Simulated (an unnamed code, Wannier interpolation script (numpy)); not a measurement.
**Strain and the Hall conductivities of Au**

How sensitive is the Hall response of Au to the lattice?

Program: the unnamed code. Level of theory: PBEsol, plane waves, spinors with spin–orbit coupling; Wannier interpolation. Results are calculated unless marked as measured.

The database entry behind the starting cell differs from later determinations by our own check (0.1 to 0.3 % short, probably kX units), so it need not match the best structure at ambient conditions.

## 1. Starting point

It takes space group Fm-3m (No. 225, cubic). Conventional cell: a = 4.070 Å, b = 4.070 Å, c = 4.070 Å, α = 90.00°, β = 90.00°, γ = 90.00°. Nearest to Au lie 12 Au at 2.88 Å.

The cell is taken from the Crystallography Open Database. 

## 2. The state with spin–orbit coupling, the unnamed code

A spin Hall current needs spin–orbit coupling here, so the states are spinors from the start. The run fixes the density and the energy scale for the windows of the Wannier step. A path through the zone is solved too, as a test for the model.

The input, input.yaml:

```yaml
crystal:
  lattice:
    - [0.0, 2.035, 2.035]
    - [2.035, 0.0, 2.035]
    - [2.035, 2.035, 0.0]
  atoms:
    - { symbol: Au, position: [0.0, 0.0, 0.0] }
kpoints:
  mp_grid: { grid: [9, 9, 9] }
  band_path:
    path:
      - [0.0, 0.0, 0.0]
      - [0.5, 0.0, 0.5]
      - [0.625, 0.25, 0.625]
      - [0.375, 0.375, 0.75]
      - [0.0, 0.0, 0.0]
      - [0.5, 0.5, 0.5]
    npoints: 15
scf:
  occupations: { method: fermi_dirac, width: 0.05 }
  n_extra_bands: 9
  max_iter: 120
hamiltonian:
  xc: pbesol
magnetization:
  noncollinear: true
  spin_orbit: true
output:
  write_bands: true
  eigenvalues: true
checkpoint:
  write: ck
```

On the command line:

```console
$ dft run input.yaml --threads 2 --pin off --max-ram 5120MiB --backend cpu --events-out ev --progress --plain --runs-dir out
```

Numbers of over 12 decimals in the logs are rounded to 6 here.

The program printed:

```text
scf.n_extra_bands = 9 over 19 filled bands (N_el = 19.0): the run solves 28 bands
Engine: dft, aarch64-unknown-linux-gnu
Pseudopotentials: kind: paw_fr
Pseudopotential: Au, paw_fr, valence charge 19, recommended cutoff 420 eV (normal), Au.paw#standard-fr
Functional definition: PBEsol
  exchange = pbesol_x
  correlation = pbesol_c
[...]
k-point 0: bands = [... 15 lower, 16.6141, 17.8657, 17.8657, 17.8657, 17.8657, 35.1757, 35.1757, 38.3746, ... 5 higher]
  k-point 1: bands = [... 15 lower, 16.6918, 17.7359, 17.7359, 17.8982, 17.8982, 35.6043, 35.6043, 36.8480, ... 5 higher]
  k-point 2: bands = [... 15 lower, 16.9131, 17.6075, 17.6075, 18.1420, 18.1420, 32.8584, 32.8584, 36.3748, ... 5 higher]
  k-point 34: bands = [... 15 lower, 17.6931, 19.0910, 19.0910, 24.2953, 24.2953, 26.9065, 26.9065, 28.1124, ... 5 higher]
[key lines of the parts left out:]
SCF converged after 6 iterations
Magnetization: |M| = 0.0000 μB,  M = (+0.0000, +0.0000, +0.0000) μB
Free energy (F): -13043.886694 eV
Fermi energy:    20.653516 eV
```

It took 3.2 s on 2 threads of Arm Neoverse V1, shared host; peak memory 0.31 GiB; 6 s of CPU time.

Numbers from this step:

```
Fermi energy : 20.65 eV
```

The run, held to time reversal, converged; its Fermi energy lies at 20.65 eV on this program's zero.

## 3. Overlaps and projections

The dense sums are done on a tight-binding model made from this coarse mesh. The frozen window covers the Fermi energy, where the model has to be best; the outer window reaches high to give the trial orbitals states to project on.

Trial orbitals: Au 6s, Au 6p and Au 5d (18 spinor functions). The windows are counted from the Fermi energy of the run before: outer to 37.9 eV above it, frozen to 3.0 eV.

input.yaml, the sections that differ from step 2:

```yaml
kpoints:
  mp_grid: { grid: [9, 9, 9] }
checkpoint:
  read: ck
output:
  wannier:
    kmesh: [6, 6, 6]
    projections:
      - { species: Au, l: s, shell: 6 }
      - { species: Au, l: p, shell: 6 }
      - { species: Au, l: d, shell: 5 }
    seedname: w
    disentanglement: { window: [10.58, 58.5], frozen_window: [10.58, 23.65] }
# crystal, scf, hamiltonian, magnetization: as in step 2
```

The program printed:

```text
Au: the file doesn't list 6p, so it is added from the neutral free atom; the dataset's partial waves leave at most 1.8e-2 of an orbital's norm unspanned inside its sphere
[...]
Crystal: 1 atoms, lattice volume = 16.855 Å³
Basis set: ecut = 420 eV, 331 PW (Γ)
Bands: 28, of which v1, the nominal top of the filled ones, is band 19 counted from 1 (18 counted from 0)
[...]
k-point 0: bands = [... 15 lower, 16.6141, 17.8658, 17.8658, 17.8658, 17.8658, 35.1757, 35.1757, 38.3746, ... 5 higher]
  k-point 1: bands = [... 15 lower, 16.6918, 17.7359, 17.7359, 17.8983, 17.8983, 35.6043, 35.6043, 36.8480, ... 5 higher]
  k-point 2: bands = [... 15 lower, 16.9131, 17.6076, 17.6076, 18.1420, 18.1420, 32.8584, 32.8584, 36.3748, ... 5 higher]
  k-point 34: bands = [... 15 lower, 17.6931, 19.0910, 19.0910, 24.2953, 24.2953, 26.9065, 26.9065, 28.1124, ... 5 higher]
[key lines of the parts left out:]
SCF converged after 2 iterations
Magnetization: |M| = 0.0000 μB,  M = (+0.0000, +0.0000, +0.0000) μB
Free energy (F): -13043.886694 eV
Fermi energy:    20.653525 eV
```

Elapsed: 9.7 s, on 2 threads; peak memory 0.57 GiB; 17 s of CPU time.

The run wrote the overlaps, projections and energies for the next step.

## 4. Interpolation on dense meshes

Now the model is summed over the zone. Several meshes show the convergence; the finer ones use the symmetry of the state to skip equivalent points.

A script picks the subspace from the projections, lowers the spread by a short descent, and takes spin and orbital operators from the orthonormalised projections. Pairs of states closer than 0.02 eV are damped in the spin and orbital sums (the key broadening serves the optics alone). Meshes are rounded to multiples of the Wannier mesh, and the results are averaged over the point group, which imposes its zeros and equalities. The tops of the windows are set anew from the energies on the Wannier mesh. 

The input, berry.in:

```
seed = w
model = projections
fermi_energy = 20.65352
temperature = 300
threads = 2
electrons = 11
meshes = 36 36 36  72 72 72  108 108 108
reduce_mesh = true
outer_window = 10.58 57.81
frozen_window = 10.58 23.65
subspace_iterations = 15
spread_steps = 150
start = atomic
broadening = 0.1
bands_file = bands.tsv
path = 0 0 0  0.5 0 0.5  0.625 0.25 0.625  0.375 0.375 0.75  0 0 0  0.5 0.5 0.5
check_window = 1.5
```

On the command line:

```console
$ python berry.py berry.in
```

The program printed:

```text
Wannier interpolation of Berry-phase quantities

 bands 46, functions 18, k-points 216 (6 6 6), neighbours 8
 states in the outer window: 30 to 36; frozen: 10 to 12
 subspace: Omega_I = 14.0240 A^2 after 15 iterations; least singular value of the projections 9.57e-02; spread descent 15 steps; share on the trial orbitals 0.9901
 total spread 22.9363 A^2
   n      centre (A)                     spread (A^2)
   1    0.0000    0.0000    0.0000     1.6145
   2    0.0000    0.0000    0.0000     1.6145
   3    0.0000    0.0000    0.0000     2.0112
   4    0.0000    0.0000    0.0000     2.0112
   5    0.0000    0.0000    0.0000     2.0113
   6    0.0000    0.0000    0.0000     2.0113
[...]
sums are averaged over 96 operations of the point group (48 with time reversal)
 Fermi level of the model for 11 electrons at 300 K: 20.8507 eV (+197 meV from the typed one)

 bands on the path within 1.5 eV of the Fermi level: miss against the run's own, r.m.s. 23.9 meV, largest 65 meV (108 levels)
 model ready after 7 s

 anomalous Hall conductivity at the Fermi level (S/cm)
   mesh            T = 0: yz          zx          xy    |  T: yz          zx          xy       seconds   points summed
   36   36   36          0.0         0.0         0.0  |         0.0         0.0         0.0      13.4     46656
   72   72   72          0.0         0.0         0.0  |         0.0         0.0         0.0       4.6     15552
  108  108  108          0.0         0.0         0.0  |         0.0         0.0         0.0      12.2     42120
 mesh 36 36 36: spin Hall z:xy x:yz y:zx     378.3     378.3     378.3; orbital    -952.6    -952.6    -952.6; Nernst   0.000   0.000   0.000
 mesh 72 72 72: spin Hall z:xy x:yz y:zx     378.5     378.5     378.5; orbital    -954.0    -954.0    -954.0; Nernst   0.000   0.000   0.000
 mesh 108 108 108: spin Hall z:xy x:yz y:zx     378.6     378.6     378.6; orbital    -953.6    -953.6    -953.6; Nernst   0.000   0.000   0.000
 largest part removed by the averaging on the shifted mesh 36 36 36 (noise of model and mesh): ahc 0, shc 1, ohc 3

 at the Fermi level, T = 300 K: states below 10.999, density of states 0.303 /eV a cell
[...]
plasma energies xx yy zz (eV):    8.751    8.751    8.751
[...]
spin Hall conductivity ((hbar/e) S/cm); rows current, columns field
   x         0.0        0.0        0.0
             0.0        0.0      378.6
             0.0     -378.6        0.0
   y         0.0        0.0     -378.6
             0.0        0.0        0.0
           378.6        0.0        0.0
   z         0.0      378.6        0.0
          -378.6        0.0        0.0
             0.0        0.0        0.0
 orbital (atom-centred) Hall conductivity ((hbar/e) S/cm); rows current, columns field
   x         0.0        0.0        0.0
             0.0        0.0     -953.6
             0.0      953.6        0.0
   y         0.0        0.0      953.6
             0.0        0.0        0.0
          -953.6        0.0        0.0
   z         0.0     -953.6        0.0
           953.6        0.0        0.0
             0.0        0.0        0.0
[...]
done after 37 s
```

Elapsed: 38 s, on 2 threads; peak memory 0.33 GiB.

Counting electrons on the dense mesh moves the Fermi energy by +197 meV from the typed one; the mesh and smearing of the self-consistent run and the miss of the model all enter. All sums of the script use the moved value.

The model follows the run's bands within 1.5 eV of the Fermi energy to 24 meV r.m.s. and 65 meV at worst, inside the 50 and 400 meV that were set as limits.

On the meshes from coarse to fine the spin Hall component z:xy at 300 K reads 378, 378 and 379 (hbar/e) S/cm. The last step changes it by under 1 %, so at the Fermi energy the sum has settled for this model.

T = 300 K, mesh [108, 108, 108]. Spin Hall conductivity, z:xy = x:yz = y:zx against shift of the Fermi energy, zero at the neutral filling:

shift of the Fermi energy (eV), spin Hall conductivity, z:xy = x:yz = y:zx ((hbar/e) S/cm) and a bar from the least value:
```
    -1.50       1344 ##############################
    -1.35       1084 #######################
    -1.20        907 ##################
    -1.05        777 ###############
    -0.95        713 #############
    -0.80        632 ###########
    -0.65        566 #########
    -0.50        510 ########
    -0.35        463 ######
    -0.20        423 #####
    -0.05        389 ####
     0.00        379 ####
     0.05        369 ####
     0.20        342 ###
     0.35        320 ###
     0.50        300 ##
     0.65        284 ##
     0.80        269 #
     0.95        256 #
     1.05        249 #
     1.20        239 
     1.35        232 
     1.50        226
```

## 5. The state with spin–orbit coupling, the unnamed code

The cell is changed (axial strain +0.080, counted from the unstrained cell), and the chain is run anew.

The cell differs from the one that the last finished run ended in (a 2.878 → 2.944 Å, b 2.878 → 2.944 Å, c 2.878 → 2.769 Å, α 60.0 → 61.9°, β 60.0 → 61.9°, γ 60.0 → 56.1°).

input.yaml, the sections that differ from step 3:

```yaml
crystal:
  lattice:
    - [0.0, 1.95817966, 2.1978]
    - [1.95817966, 0.0, 2.1978]
    - [1.95817966, 1.95817966, 0.0]
  atoms:
    - { symbol: Au, position: [0.0, 0.0, 0.0] }
kpoints:
  mp_grid: { grid: [9, 9, 9] }
  band_path:
    path:
      - [0.0, 0.0, 0.0]
      - [0.0, 0.5, 0.5]
      - [0.25, 0.75, 0.5]
      - [0.0, 0.5, 0.0]
      - [0.0, 0.0, 0.0]
      - [0.5, 0.5, 0.0]
    npoints: 15
output:
  write_bands: true
  eigenvalues: true
checkpoint:
  write: ck
# scf, hamiltonian, magnetization: as in step 3
```

On the command line:

```console
$ dft run input.yaml --threads 2 --pin off --max-ram 5120MiB --backend cpu --events-out ev --progress --plain --runs-dir out
```

The program printed:

```text
[...]
Crystal: 1 atoms, lattice volume = 16.855 Å³
Basis set: ecut = 420 eV, 323 PW (Γ)
Bands: 28, of which v1, the nominal top of the filled ones, is band 19 counted from 1 (18 counted from 0)
Symmetry: 16 space group operations + 16 with time reversal
[...]
k-points: 75 of 729
Projection manifold: j_resolved (fully-relativistic pseudo-atomic orbitals)
[...]
k-point 0: bands = [... 15 lower, 16.7979, 17.3719, 17.3719, 18.3724, 18.3724, 35.3720, 35.3720, 37.8413, ... 5 higher]
  k-point 1: bands = [... 15 lower, 16.8400, 17.3820, 17.3820, 18.2668, 18.2668, 35.7626, 35.7626, 36.8874, ... 5 higher]
  k-point 2: bands = [... 15 lower, 17.0374, 17.5207, 17.5207, 18.2297, 18.2297, 32.9458, 32.9458, 36.2817, ... 5 higher]
  k-point 74: bands = [... 15 lower, 18.4916, 19.3532, 19.3532, 21.7609, 21.7609, 24.8288, 24.8288, 30.5243, ... 5 higher]
[key lines of the parts left out:]
SCF converged after 6 iterations
Magnetization: |M| = 0.0000 μB,  M = (+0.0000, +0.0000, +0.0000) μB
Free energy (F): -13043.847620 eV
Fermi energy:    20.920959 eV
```

It took 4.8 s on 2 threads; peak memory 0.35 GiB; 9.2 s of CPU time.

Read from the output:

```yaml
fermi_energy: 20.92 eV
```

The run, held to time reversal, converged; its Fermi energy lies at 20.92 eV on this program's zero.

## 6. The Wannier set

The Wannier step is made anew for this run.

Trial orbitals: Au 6s, Au 6p and Au 5d (18 spinor functions). The windows are counted from the Fermi energy of the run before: outer to 37.9 eV above it, frozen to 3.0 eV.

input.yaml, the sections that differ from step 5:

```yaml
kpoints:
  mp_grid: { grid: [9, 9, 9] }
checkpoint:
  read: ck
output:
  wannier:
    kmesh: [6, 6, 6]
    projections:
      - { species: Au, l: s, shell: 6 }
      - { species: Au, l: p, shell: 6 }
      - { species: Au, l: d, shell: 5 }
    seedname: w
    disentanglement: { window: [10.59, 58.77], frozen_window: [10.59, 23.92] }
# crystal, scf, hamiltonian, magnetization: as in step 5
```

The program printed:

```text
[...]
Crystal: 1 atoms, lattice volume = 16.855 Å³
Basis set: ecut = 420 eV, 323 PW (Γ)
Bands: 28, of which v1, the nominal top of the filled ones, is band 19 counted from 1 (18 counted from 0)
Symmetry: 16 space group operations + 16 with time reversal
[...]
k-points: 75 of 729
Projection manifold: j_resolved (fully-relativistic pseudo-atomic orbitals)
[...]
k-point 0: bands = [... 15 lower, 16.7979, 17.3718, 17.3718, 18.3723, 18.3723, 35.3720, 35.3720, 37.8413, ... 5 higher]
  k-point 1: bands = [... 15 lower, 16.8399, 17.3819, 17.3819, 18.2667, 18.2667, 35.7626, 35.7626, 36.8874, ... 5 higher]
  k-point 2: bands = [... 15 lower, 17.0374, 17.5206, 17.5206, 18.2296, 18.2296, 32.9458, 32.9458, 36.2817, ... 5 higher]
  k-point 74: bands = [... 15 lower, 18.4915, 19.3531, 19.3531, 21.7609, 21.7609, 24.8288, 24.8288, 30.5242, ... 5 higher]
[key lines of the parts left out:]
SCF converged after 2 iterations
Magnetization: |M| = 0.0000 μB,  M = (+0.0000, +0.0000, +0.0000) μB
Free energy (F): -13043.847620 eV
Fermi energy:    20.920909 eV
```

The job ended after 15 s (2 threads; peak memory 0.6 GiB).

The run wrote the overlaps, projections and energies for the next step.

## 7. Interpolation on dense meshes

The script again builds its own model from the overlaps and sums it.

The input, berry.in:

```
seed = w
model = projections
fermi_energy = 20.92096
temperature = 300
threads = 2
electrons = 11
meshes = 30 30 30  60 60 60  90 90 90
reduce_mesh = true
outer_window = 10.59 54.59
frozen_window = 10.59 23.92
subspace_iterations = 15
spread_steps = 150
start = atomic
broadening = 0.1
bands_file = bands.tsv
path = 0 0 0  0 0.5 0.5  0.25 0.75 0.5  -0 0.5 0  0 0 0  0.5 0.5 0
check_window = 1.5
```

On the command line:

```console
$ python berry.py berry.in
```

The program printed:

```text
Wannier interpolation of Berry-phase quantities

 bands 44, functions 18, k-points 216 (6 6 6), neighbours 10
 states in the outer window: 28 to 34; frozen: 10 to 12
 subspace: Omega_I = 14.7899 A^2 after 15 iterations; least singular value of the projections 9.02e-02; spread descent 16 steps; share on the trial orbitals 0.9902
 total spread 23.9279 A^2
   n      centre (A)                     spread (A^2)
   1    0.0000    0.0000    0.0000     1.6419
   2    0.0000    0.0000    0.0000     1.6419
   3    0.0000    0.0000    0.0000     2.1205
   4    0.0000    0.0000    0.0000     2.1205
   5    0.0000    0.0000    0.0000     2.2002
   6    0.0000    0.0000    0.0000     2.2002
[...]
sums are averaged over 32 operations of the point group (16 with time reversal)
 Fermi level of the model for 11 electrons at 300 K: 20.8319 eV (-89 meV from the typed one)

 bands on the path within 1.5 eV of the Fermi level: miss against the run's own, r.m.s. 21.5 meV, largest 78 meV (172 levels)
 model ready after 8 s

 anomalous Hall conductivity at the Fermi level (S/cm)
   mesh            T = 0: yz          zx          xy    |  T: yz          zx          xy       seconds   points summed
   30   30   30          0.0         0.0         0.0  |         0.0         0.0         0.0       7.7     27000
   60   60   60          0.0         0.0         0.0  |         0.0         0.0         0.0       6.3     22032
   90   90   90          0.0         0.0         0.0  |         0.0         0.0         0.0      17.4     62208
 mesh 30 30 30: spin Hall z:xy x:yz y:zx     394.1     365.3     367.2; orbital   -1011.6    -785.7    -814.0; Nernst   0.000   0.000   0.000
 mesh 60 60 60: spin Hall z:xy x:yz y:zx     393.7     364.8     366.6; orbital   -1009.6    -785.0    -811.2; Nernst   0.000   0.000   0.000
 mesh 90 90 90: spin Hall z:xy x:yz y:zx     393.7     365.3     367.2; orbital   -1010.5    -784.9    -812.9; Nernst   0.000   0.000   0.000
 largest part removed by the averaging on the shifted mesh 30 30 30 (noise of model and mesh): ahc 0, shc 1, ohc 7

 at the Fermi level, T = 300 K: states below 11.000, density of states 0.297 /eV a cell
[...]
plasma energies xx yy zz (eV):    8.738    8.738    8.560
[...]
spin Hall conductivity ((hbar/e) S/cm); rows current, columns field
   x         0.0        0.0        0.0
             0.0        0.0      365.3
             0.0     -367.2        0.0
   y         0.0        0.0     -365.3
             0.0        0.0        0.0
           367.2        0.0        0.0
   z         0.0      393.7        0.0
          -393.7        0.0        0.0
             0.0        0.0        0.0
 orbital (atom-centred) Hall conductivity ((hbar/e) S/cm); rows current, columns field
   x         0.0        0.0        0.0
             0.0        0.0     -784.9
             0.0      812.9        0.0
   y         0.0        0.0      784.9
             0.0        0.0        0.0
          -812.9        0.0        0.0
   z         0.0    -1010.5        0.0
          1010.5        0.0        0.0
             0.0        0.0        0.0
[...]
done after 40 s
```

It took 40 s on 2 threads; peak memory 0.36 GiB; 75 s of CPU time.

Counting electrons on the dense mesh moves the Fermi energy by -89 meV from the typed one; the mesh and smearing of the self-consistent run and the miss of the model all enter. All sums of the script use the moved value.

The model follows the run's bands within 1.5 eV of the Fermi energy to 21 meV r.m.s. and 78 meV at worst, inside the 50 and 400 meV that were set as limits.

On the meshes from coarse to fine the spin Hall component z:xy at 300 K reads 394, 394 and 394 (hbar/e) S/cm. The last step changes it by under 1 %, so at the Fermi energy the sum has settled for this model.

(Continued in part 2 of 2.)

[Logs and program files are shortened in this print: banners, set-up blocks, solver, clock and traceback lines can be left out without a mark of their own.]

[Logs are printed without paths, hosts, clocks, repeated set-up lines and the standing remarks that a program may print on its own settings, such as how far it seeks lower states.]

[Hosts, paths, dates, database ids (printed as entryN), source tags and the programs' standing remarks are cut or masked in the printed files.]

[Where a cell is said to come from a database of computed structures, the database is the Materials Project.]

[Lattice constants of own cells that a recipe calls measured were typed without a cited source.]
